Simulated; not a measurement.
**One crystal, many levels of theory: CaHBr (layers cut from the bulk crystal)**

Aim: the gap of CaHBr (layers cut from the bulk crystal) at several levels of theory on one structure, with the time that each takes.

Calculated with an electronic-structure code; density functionals, hybrids and G0W0, plane waves, PAW.

### Step 1. Starting point

The cell holds 12 atoms: 4 Br, 4 Ca and 4 H. Cell: a = 3.758 Å, b = 3.758 Å, c = 48.500 Å, α = 90.0°, β = 90.0°, γ = 90.0°. It derives from CaHBr. Regions: layer 1, 6 atoms (2 Br, 2 Ca and 2 H); layer 2, 6 atoms (2 Br, 2 Ca and 2 H). Vacuum lies along c.

The structure was relaxed with PBEsol-D3(BJ). At the settings of the band run the largest force is still 0.07 eV/Å. The runs that relaxed it are not among those shown. The Coulomb interaction is cut off across the vacuum.

The logs state that the PAW files were generated under PBE.

### Step 2. PBEsol on the 6×6×1 mesh

Levels along a band path and on the mesh show where this functional puts the band edges.

This step: DFT, PBEsol, plane waves, PAW; PAW set soft_1.

Contents of input.yaml:

```yaml
crystal:
  lattice:
    - [3.7578415835, 0.0, 0.0]
    - [0.0, 3.7578415835, 0.0]
    - [0.0, 0.0, 48.5]
  atoms:
    - { symbol: Br, position: [0.0, 0.5, 0.3695835134] }
    - { symbol: Ca, position: [0.5, 0.0, 0.3970131459] }
    - { symbol: H, position: [0.5, 0.5, 0.4230615292] }
    - { symbol: H, position: [0.0, 0.0, 0.4230615292] }
    - { symbol: Ca, position: [0.0, 0.5, 0.4491791566] }
    - { symbol: Br, position: [0.5, 0.0, 0.4750535833] }
    - { symbol: Br, position: [0.0, 0.5, 0.5249464167] }
    - { symbol: Ca, position: [0.5, 0.0, 0.5508208434] }
    - { symbol: H, position: [0.5, 0.5, 0.5769384708] }
    - { symbol: H, position: [0.0, 0.0, 0.5769384708] }
    - { symbol: Ca, position: [0.0, 0.5, 0.6029868541] }
    - { symbol: Br, position: [0.5, 0.0, 0.6304164866] }
  periodic: [true, true, false]
kpoints:
  mp_grid: { grid: [6, 6, 1] }
  band_path:
    path: [[0, 0, 0], [0.5, 0, 0], [0.5, 0.5, 0], [0, 0.5, 0], [0, 0, 0]]
    npoints: 10
hamiltonian:
  xc: pbesol
  pseudopotentials: { kind: paw, paw: { folder: soft_1 }, xc_functional: pbe }
scf:
  occupations: { method: fermi_dirac, width: 0.02 }
  n_extra_bands: 8
output:
  eigenvalues: true
  forces: true
  stress: true
  write_density: true
  write_potential: true
  elf: true
  volumetric_format: npy
```

On the command line:

```sh
$ dft run input.yaml --threads 2 --pin off --max-ram 92160MiB --backend cuda --events-out ev --progress --plain --runs-dir out --devices 1 --max-vram 13GiB
```

Numbers of over 12 decimals in the logs are rounded to 6 here.

What it wrote:

```text
scf.n_extra_bands = 8 over 36 filled bands (N_el = 72.0): the run solves 44 bands
GPUs: using 1 of 1 available (devices: 1).
Engine: dft, x86_64-unknown-linux-gnu
Pseudopotentials: kind: paw
Pseudopotential: Br, paw, valence charge 7, recommended cutoff 420 eV (normal), soft_1/Br.paw
Pseudopotential: Ca, paw, valence charge 10, recommended cutoff 420 eV (normal), soft_1/Ca.paw
Pseudopotential: H, paw, valence charge 1, recommended cutoff 420 eV (normal), soft_1/H.paw
Functional definition: PBEsol
  exchange = pbesol_x
  correlation = pbesol_c
device memory: the entry about to start is reckoned to put 4.4 GiB on a device that reports 38.4 GiB free (of which the cap on the GPU budget leaves the run 13.0 GiB)
GPU FFT provider: cuFFT
GPU libraries: cuBLAS 13.8.2, cuFFT 12.4.0, cuSOLVER 12.3.4
Crystal: 12 atoms, lattice volume = 684.887 Å³
Basis set: ecut = 420 eV, 13363 PW (Γ), exchange–correlation on 54×54×720 points (8 copies of the dense FFT grid, shifted against one another)
Bands: 44, of which v1, the nominal top of the filled ones, is band 36 counted from 1 (35 counted from 0)
Symmetry: 16 space group operations
Space group: P4/nmm (ITA 129), of the structure as read, at distance tolerance 8.8e-5 Å
k-points: 10 of 36
Non-local potential: Br, projectors of the file, l = 0: 2, l = 1: 2, l = 2: 2
Non-local potential: Ca, projectors of the file, l = 0: 3, l = 1: 2, l = 2: 2
Non-local potential: H, projectors of the file, l = 0: 2, l = 1: 1
PAW form: soft (Blöchl's): semilocal exchange-correlation on the pseudo side does not see the compensation charge
PAW frozen core: Br, regenerated for the run's functional, and the local potential with it (the file was generated under x = pbe(κ = 0.804, μ = 0.219515), c = pbe(β = 0.066725))
PAW frozen core: Ca, regenerated for the run's functional, and the local potential with it (the file was generated under x = pbe(κ = 0.804, μ = 0.219515), c = pbe(β = 0.066725))
PAW one-centre angular grid: Br, 110 points (default); XC on 64 Gauss nodes
PAW one-centre angular grid: Ca, 110 points (default); XC on 64 Gauss nodes
PAW one-centre angular grid: H, 110 points (default); XC on 64 Gauss nodes
Initial density: superposition of atomic densities (neutral atoms: chi_scale 0, normalization atom)
Initial wavefunctions: pseudopotential atomic-orbital guess
GPU buffer pool allocated for 262440 grid points (all kernels)
GPU transforms: local potential and band sums: pruned to the plane-wave sphere, on 25×25×360
Functional: x = pbesol(κ = 0.804, μ = 0.123457), c = pbesol(β = 0.046)
SCF iter   1: F=—  HF=-18202.324606 eV  |F-HF|=—  |Δ(HF+E_count)|=         —  Δρ=2.51e-2  dr2=8.47e0  ethr=3.10e-3  ⟨swp⟩=26.9  Hψ=4265  notcnv=0
preconditioner: auto → Resta (q_TF=auto, 1.874 Å⁻¹)  ε∞=2.0  [insulator: Δε(μ)=3.633 eV  Ē_g=8.916 eV  σ=0.020 eV  W_gap=1.00  n_scr=80 (ndim 8)  ℏωp=9.0 eV  f_vac=0.660  D(μ)=0.00/eV (n_scr^D=0)  ε∞_Penn≈2.0  vacuum switching on, ρ_ref=5.8e-3 e/Å³]
SCF iter   2: F=—  HF=-18199.994715 eV  |F-HF|=—  |Δ(HF+E_count)|=    2.33e0  Δρ=9.71e-3  dr2=7.81e-1  ethr=3.10e-3  ⟨swp⟩=4.6  Hψ=876  notcnv=0  defer=36
SCF iter   3: F=—  HF=-18199.807173 eV  |F-HF|=—  |Δ(HF+E_count)|=   1.88e-1  Δρ=2.62e-3  dr2=6.40e-2  ethr=1.08e-3  ⟨swp⟩=3.0  Hψ=827  notcnv=0  defer=36
SCF iter   4: F=—  HF=-18199.819093 eV  |F-HF|=—  |Δ(HF+E_count)|=   1.19e-2  Δρ=1.04e-3  dr2=5.21e-3  ethr=8.89e-5  ⟨swp⟩=4.1  Hψ=851  notcnv=0  defer=36
SCF iter   5: F=—  HF=-18199.823816 eV  |F-HF|=—  |Δ(HF+E_count)|=   4.72e-3  Δρ=2.22e-4  dr2=1.36e-3  ethr=7.24e-6  ⟨swp⟩=3.7  Hψ=919  notcnv=0  defer=36
SCF iter   6: F=—  HF=-18199.823773 eV  |F-HF|=—  |Δ(HF+E_count)|=   4.34e-5  Δρ=5.76e-5  dr2=7.02e-5  ethr=1.89e-6  ⟨swp⟩=3.2  Hψ=807  notcnv=0  defer=36
SCF iter   7: F=—  HF=-18199.823594 eV  |F-HF|=—  |Δ(HF+E_count)|=   1.79e-4  Δρ=2.27e-5  dr2=3.12e-6  ethr=9.75e-8  ⟨swp⟩=3.1  Hψ=867  notcnv=0  defer=36
SCF iter   8: F=—  HF=-18199.823600 eV  |F-HF|=—  |Δ(HF+E_count)|=   5.87e-6  Δρ=6.12e-6  dr2=3.89e-7  ethr=4.34e-9  ⟨swp⟩=3.0  Hψ=891  notcnv=0  defer=36
SCF iter   9: F=-18199.823600 eV  HF=-18199.823600 eV  |F-HF|=1.13e-8  |Δ(HF+E_count)|=   5.75e-7  Δρ=1.30e-6  dr2=1.19e-8  ethr=1.39e-10  ⟨swp⟩=31.6  Hψ=5421  notcnv=0
SCF 1 converged in 9 iterations: F = -18199.823600 eV  dr2 = 1.19e-8
[...]
device memory: the entry about to start is reckoned to put 3.3 GiB on a device that reports 38.8 GiB free (of which the cap on the GPU budget leaves the run 13.0 GiB)
NSCF: frozen V_eff on 41 k-points
SCF converged after 9 iterations
Free energy (F): -18199.823600 eV
Harris-Foulkes:  -18199.823600 eV  (|F-HF|=1.13e-8)
Internal energy: -18199.823600 eV  (E = F + TS)
E sigma→0 (E₀):  -18199.823600 eV
Fermi energy:    -4.765801 eV
--- Per-component energies (eV) ---
  E_band       = -1422.138419
  E_kinetic    = 1605.385895
  E_local      = -245144.424774  (includes V_loc(G=0)·N_el)
  E_nonlocal   = 573.926189
  E_hartree    = 121489.732143
  E_xc         = -1327.813988
  E_vxc        = -1122.735260  (∫ρ·V_xc dr)
  E_paw        = -12452.520046  (= ΣΔE_a)
  E_vpaw       = -313.740097  (= ΣTr[D̂ρ^β])
  E_aug_tail   = -0.003794  (compensation charges beyond the density's cutoff)
  E_ewald      = 117055.050514
  E_core_change = 0.844261  (= ΣΔE_core)
  E_smearing   = -0.000000  (= −TS)
  E_closure    = 0.000000  (closes the sum)
  Σ components = -18199.823600   (vs F -18199.823600, Δ=0.00e0)
--- Forces (eV/Å), atoms counted from 1 ---
  atom   1  Br    -0.00000000     0.00000000    -0.06973730
  atom   2  Ca     0.00000000     0.00000000    -0.06667543
  atom   3  H      0.00000000     0.00000000    -0.00419789
  atom   4  H      0.00000000     0.00000000    -0.00419789
  atom   5  Ca     0.00000000     0.00000000    -0.02986512
  atom   6  Br     0.00000000     0.00000000     0.00688237
  atom   7  Br     0.00000000     0.00000000    -0.00688237
  atom   8  Ca     0.00000000     0.00000000     0.02986512
  atom   9  H      0.00000000     0.00000000     0.00419789
  atom  10  H      0.00000000     0.00000000     0.00419789
  atom  11  Ca     0.00000000     0.00000000     0.06667543
  atom  12  Br     0.00000000     0.00000000     0.06973730
  max |Σ_I F_I| component: 0.00e0 eV/Å
--- 2D stress c σ (N/m, compression-positive) ---
        2.741583       0.000000       0.000000
        0.000000       2.741583       0.000000
        0.000000       0.000000       0.000000
  P = ½ c Tr σ = 2.7416 N/m
--- Band table (eV; the first three rows and the last of 10) ---
  k-point 0: bands = [... 32 lower, -7.4511, -6.8614, -6.8549, -6.8151, -2.8227, -2.7084, -2.0524, -1.9695 (-1.9695°), ... 4 higher]
  k-point 1: bands = [... 32 lower, -7.1495, -6.9536, -6.8248, -6.7369, -2.3998, -2.3029, -2.1447, -1.8063, ... 4 higher]
  k-point 2: bands = [... 32 lower, -7.2427, -7.2325, -6.9474, -6.8766, -2.3024, -2.0286, -1.8746, -1.8234, ... 4 higher]
  k-point 9: bands = [... 32 lower, -7.7231, -7.7231, -7.6829, -7.6829, -2.4696, -2.4696, -1.8768, -1.8768, ... 4 higher]
  ° read free of the cell's end (the report's vacuum.weakly_bound_levels)
```

Run time: 10 s. Hardware: 1 × NVIDIA H100 80GB HBM3 (shared by 6 runs) with 2 threads of AMD EPYC 7R13 (Zen 3), shared host; peak memory 1.2 GiB; 13 s of CPU time.

In the SCF lines HF is the Harris–Foulkes energy and dr2 the Hartree energy of the density residual, in eV; the loop may stop once dr2 is under the threshold and the program's other checks hold. Hψ counts applications of the Hamiltonian.

This step gave:

```
filled bands                    : 36
gap                             : 3.914 eV
valence top at                  : k = (0.000, 0.167, 0.000)
conduction bottom at            : Γ
least direct gap                : 3.992 eV
cell height                     : 48.5 Å
thickness between outer atoms   : 12.65 Å
ionisation potential (top face) : 6.737 eV
electron affinity (top face)    : 2.823 eV
```

Over mesh and path the gap is 3.914 eV, from k = (0.000, 0.167, 0.000) to k = Γ. The least direct gap found is 3.992 eV, at k = Γ.

### Step 3. PBEsol+SOC on the 6×6×1 mesh

This run has two-component orbitals with spin-orbit coupling.

This step: DFT, PBEsol with spin-orbit coupling, plane waves, PAW; PAW set soft_1.

Edit input.yaml of step 2 so:

```diff
@@ -22,10 +22,18 @@
   band_path:
-    path: [[0, 0, 0], [0.5, 0, 0], [0.5, 0.5, 0], [0, 0.5, 0], [0, 0, 0]]
-    npoints: 10
+    path:
+      - [0.0, 0.0, 0.0]
+      - [0.5, 0.0, 0.0]
+      - [0.5, 0.5, 0.0]
+      - [0.0, 0.5, 0.0]
+      - [0.0, 0.1666666667, 0.0]
+    npoints: 1
 hamiltonian:
   xc: pbesol
-  pseudopotentials: { kind: paw, paw: { folder: soft_1 }, xc_functional: pbe }
+  pseudopotentials: { kind: paw_fr, paw: { folder: soft_1 }, xc_functional: pbe }
 scf:
-  occupations: { method: fermi_dirac, width: 0.02 }
-  n_extra_bands: 8
+  occupations: { method: fixed }
+  n_extra_bands: 16
+magnetization:
+  noncollinear: true
+  spin_orbit: true
 output:
```

What it wrote:

```text
[...]
GPUs: using 1 of 1 available (devices: 1).
[...]
non-collinear run that drives no moment, with spin-orbit: no starting moment large enough to seed its density (crystal.atoms[].spin), no starting occupations that ask for one, no magnetisation constraint and no magnetic field, so the semilocal B_xc is pinned to zero
[...]
GPU FFT provider: cuFFT
GPU libraries: cuBLAS 13.8.2, cuFFT 12.4.0, cuSOLVER 12.3.4
Crystal: 12 atoms, lattice volume = 684.887 Å³
Basis set: ecut = 420 eV, 13363 PW (Γ), exchange–correlation on 54×54×720 points (8 copies of the dense FFT grid, shifted against one another)
Bands: 88, of which v1, the nominal top of the filled ones, is band 72 counted from 1 (71 counted from 0)
Symmetry: 16 space group operations + 16 with time reversal
[...]
k-points: 10 of 36
[...]
atom  10  H      0.00000000     0.00000000     0.00419368
  atom  11  Ca     0.00000000     0.00000000     0.06541990
  atom  12  Br     0.00000000     0.00000000     0.07104697
  max |Σ_I F_I| component: 2.02e-28 eV/Å
--- 2D stress c σ (N/m, compression-positive) ---
        2.752315       0.000000       0.000000
        0.000000       2.752315       0.000000
        0.000000       0.000000       0.000000
  P = ½ c Tr σ = 2.7523 N/m
--- Band table (eV; the first three rows and the last of 10) ---
  k-point 0: bands = [... 68 lower, -6.8534, -6.8534, -6.7638, -6.7638, -2.8214, -2.8214, -2.7070, -2.7070, ... 12 higher]
  k-point 1: bands = [... 68 lower, -6.8174, -6.8174, -6.7066, -6.7066, -2.3986, -2.3986, -2.3019, -2.3019, ... 12 higher]
  k-point 2: bands = [... 68 lower, -6.9219, -6.9219, -6.8553, -6.8553, -2.3010, -2.3010, -2.0274, -2.0274, ... 12 higher]
  k-point 9: bands = [... 68 lower, -7.6800, -7.6800, -7.6800, -7.6800, -2.4684, -2.4684, -2.4684, -2.4684, ... 12 higher]
  ° read free of the cell's end (the report's vacuum.weakly_bound_levels)
[key lines of the parts left out:]
SCF converged after 10 iterations
Magnetization: |M| = 0.0000 μB,  M = (+0.0000, +0.0000, +0.0000) μB
Free energy (F): -18201.366311 eV
Fermi energy:    -6.706605 eV
```

Wall time 15 s (1 × NVIDIA H100 80GB HBM3 (shared by 6 runs) with 2 threads); peak memory 1.7 GiB; 15 s of CPU time.

This step gave:

```yaml
gap: 3.885 eV
valence_top_at: k = (0.000, 0.167, 0.000)
conduction_bottom_at: Γ
least_direct_gap: 3.942 eV
cell_height: 48.5 Å
thickness_between_outer_atoms: 12.65 Å
ionisation_potential_top_face: 6.707 eV
electron_affinity_top_face: 2.821 eV
```

Over mesh and listed points the gap is 3.885 eV, from k = (0.000, 0.167, 0.000) to k = Γ. The least direct gap found is 3.942 eV, at k = Γ. PBEsol+SOC against PBEsol: 3.885 − 3.914 = −0.029 eV, with the same mesh, set of files (read in its fully relativistic form for the spin-orbit run) and cutoff, and both edges at the same k points. The spin-orbit run sees mesh and listed points alone, so its gap is an upper bound: the coupling can move an edge off these points, and the change over the zone, its sign included where it is small, is not known.

### Step 4. HSE06 on the 6×6×1 mesh

HSE06 mixes in a quarter of exact exchange at short range.

This step: DFT, HSE06, plane waves, PAW; PAW set soft_1.

Edit input.yaml of step 3 so:

```diff
@@ -30,17 +30,8 @@
 hamiltonian:
-  xc: pbesol
-  pseudopotentials: { kind: paw_fr, paw: { folder: soft_1 }, xc_functional: pbe }
+  xc: hse06
+  pseudopotentials: { kind: paw, paw: { folder: soft_1 } }
 scf:
   occupations: { method: fixed }
-  n_extra_bands: 16
-magnetization:
-  noncollinear: true
-  spin_orbit: true
+  n_extra_bands: 8
 output:
   eigenvalues: true
-  forces: true
-  stress: true
-  write_density: true
-  write_potential: true
-  elf: true
-  volumetric_format: npy
```

What it wrote:

```text
[...]
GPUs: using 1 of 1 available (devices: 1).
[...]
davidson cushion auto → on  (no smearing: the cushion is to keep the highest requested band from converging to the state above it; pin scf.eigensolver.cushion to override)
[...]
GPU FFT provider: cuFFT
GPU libraries: cuBLAS 13.8.2, cuFFT 12.4.0, cuSOLVER 12.3.4
Crystal: 12 atoms, lattice volume = 684.887 Å³
Basis set: ecut = 420 eV, 13363 PW (Γ)
[...]
k-point 0: bands = [... 32 lower, -8.2793, -7.6226, -7.6185, -7.6139, -2.2334, -2.0933, -1.4641, -1.4461, ... 4 higher]
  k-point 1: bands = [... 32 lower, -7.9881, -7.7651, -7.6182, -7.5353, -1.7869, -1.6656, -1.5058, -1.1437, ... 4 higher]
  k-point 2: bands = [... 32 lower, -8.1057, -8.0777, -7.7835, -7.6924, -1.6584, -1.3735, -1.2063, -1.1593, ... 4 higher]
  k-point 9: bands = [... 32 lower, -8.6873, -8.6873, -8.6299, -8.6299, -1.9301, -1.9301, -1.3165, -1.3165, ... 4 higher]
  the weakly bound empty levels are not read free of the cell's end (exact_exchange)
[key lines of the parts left out:]
Free energy (F): -18491.150679 eV
Fermi energy:    -7.535336 eV
```

Elapsed: 62 s, on 1 × NVIDIA H100 80GB HBM3 (shared by 6 runs) with 2 threads; peak memory 1.9 GiB.

This step gave:

```
gap                             : 5.302 eV
valence top at                  : k = (0.000, 0.167, 0.000)
conduction bottom at            : Γ
least direct gap                : 5.381 eV
ionisation potential (top face) : 7.535 eV
electron affinity (top face)    : 2.233 eV
exact-exchange fraction         : 0.25
```

Over mesh and listed points the gap is 5.302 eV, from k = (0.000, 0.167, 0.000) to k = Γ. The least direct gap found is 5.381 eV, at k = Γ. HSE06 against PBEsol: 5.302 − 3.914 = +1.388 eV, with the same mesh, files and cutoff, and both edges at the same k points.

(Continued in part 2 of 2.)

[Paths, hosts, dates, memory and timing lines, banners, echoed tables and standing remarks are left out of the program output.]

[Logs are printed without paths, hosts, clocks, repeated set-up lines and the standing remarks that a program may print on its own settings, such as how far it seeks lower states.]

[Runs of the session that timed out or met a known fault of the program may be left out.]

[Cells called generated may have been cut or substituted from an entry of the Crystallography Open Database or the Materials Project.]

[Hosts, paths, dates, database ids (printed as entryN), source tags and the programs' standing remarks are cut or masked in the printed files.]
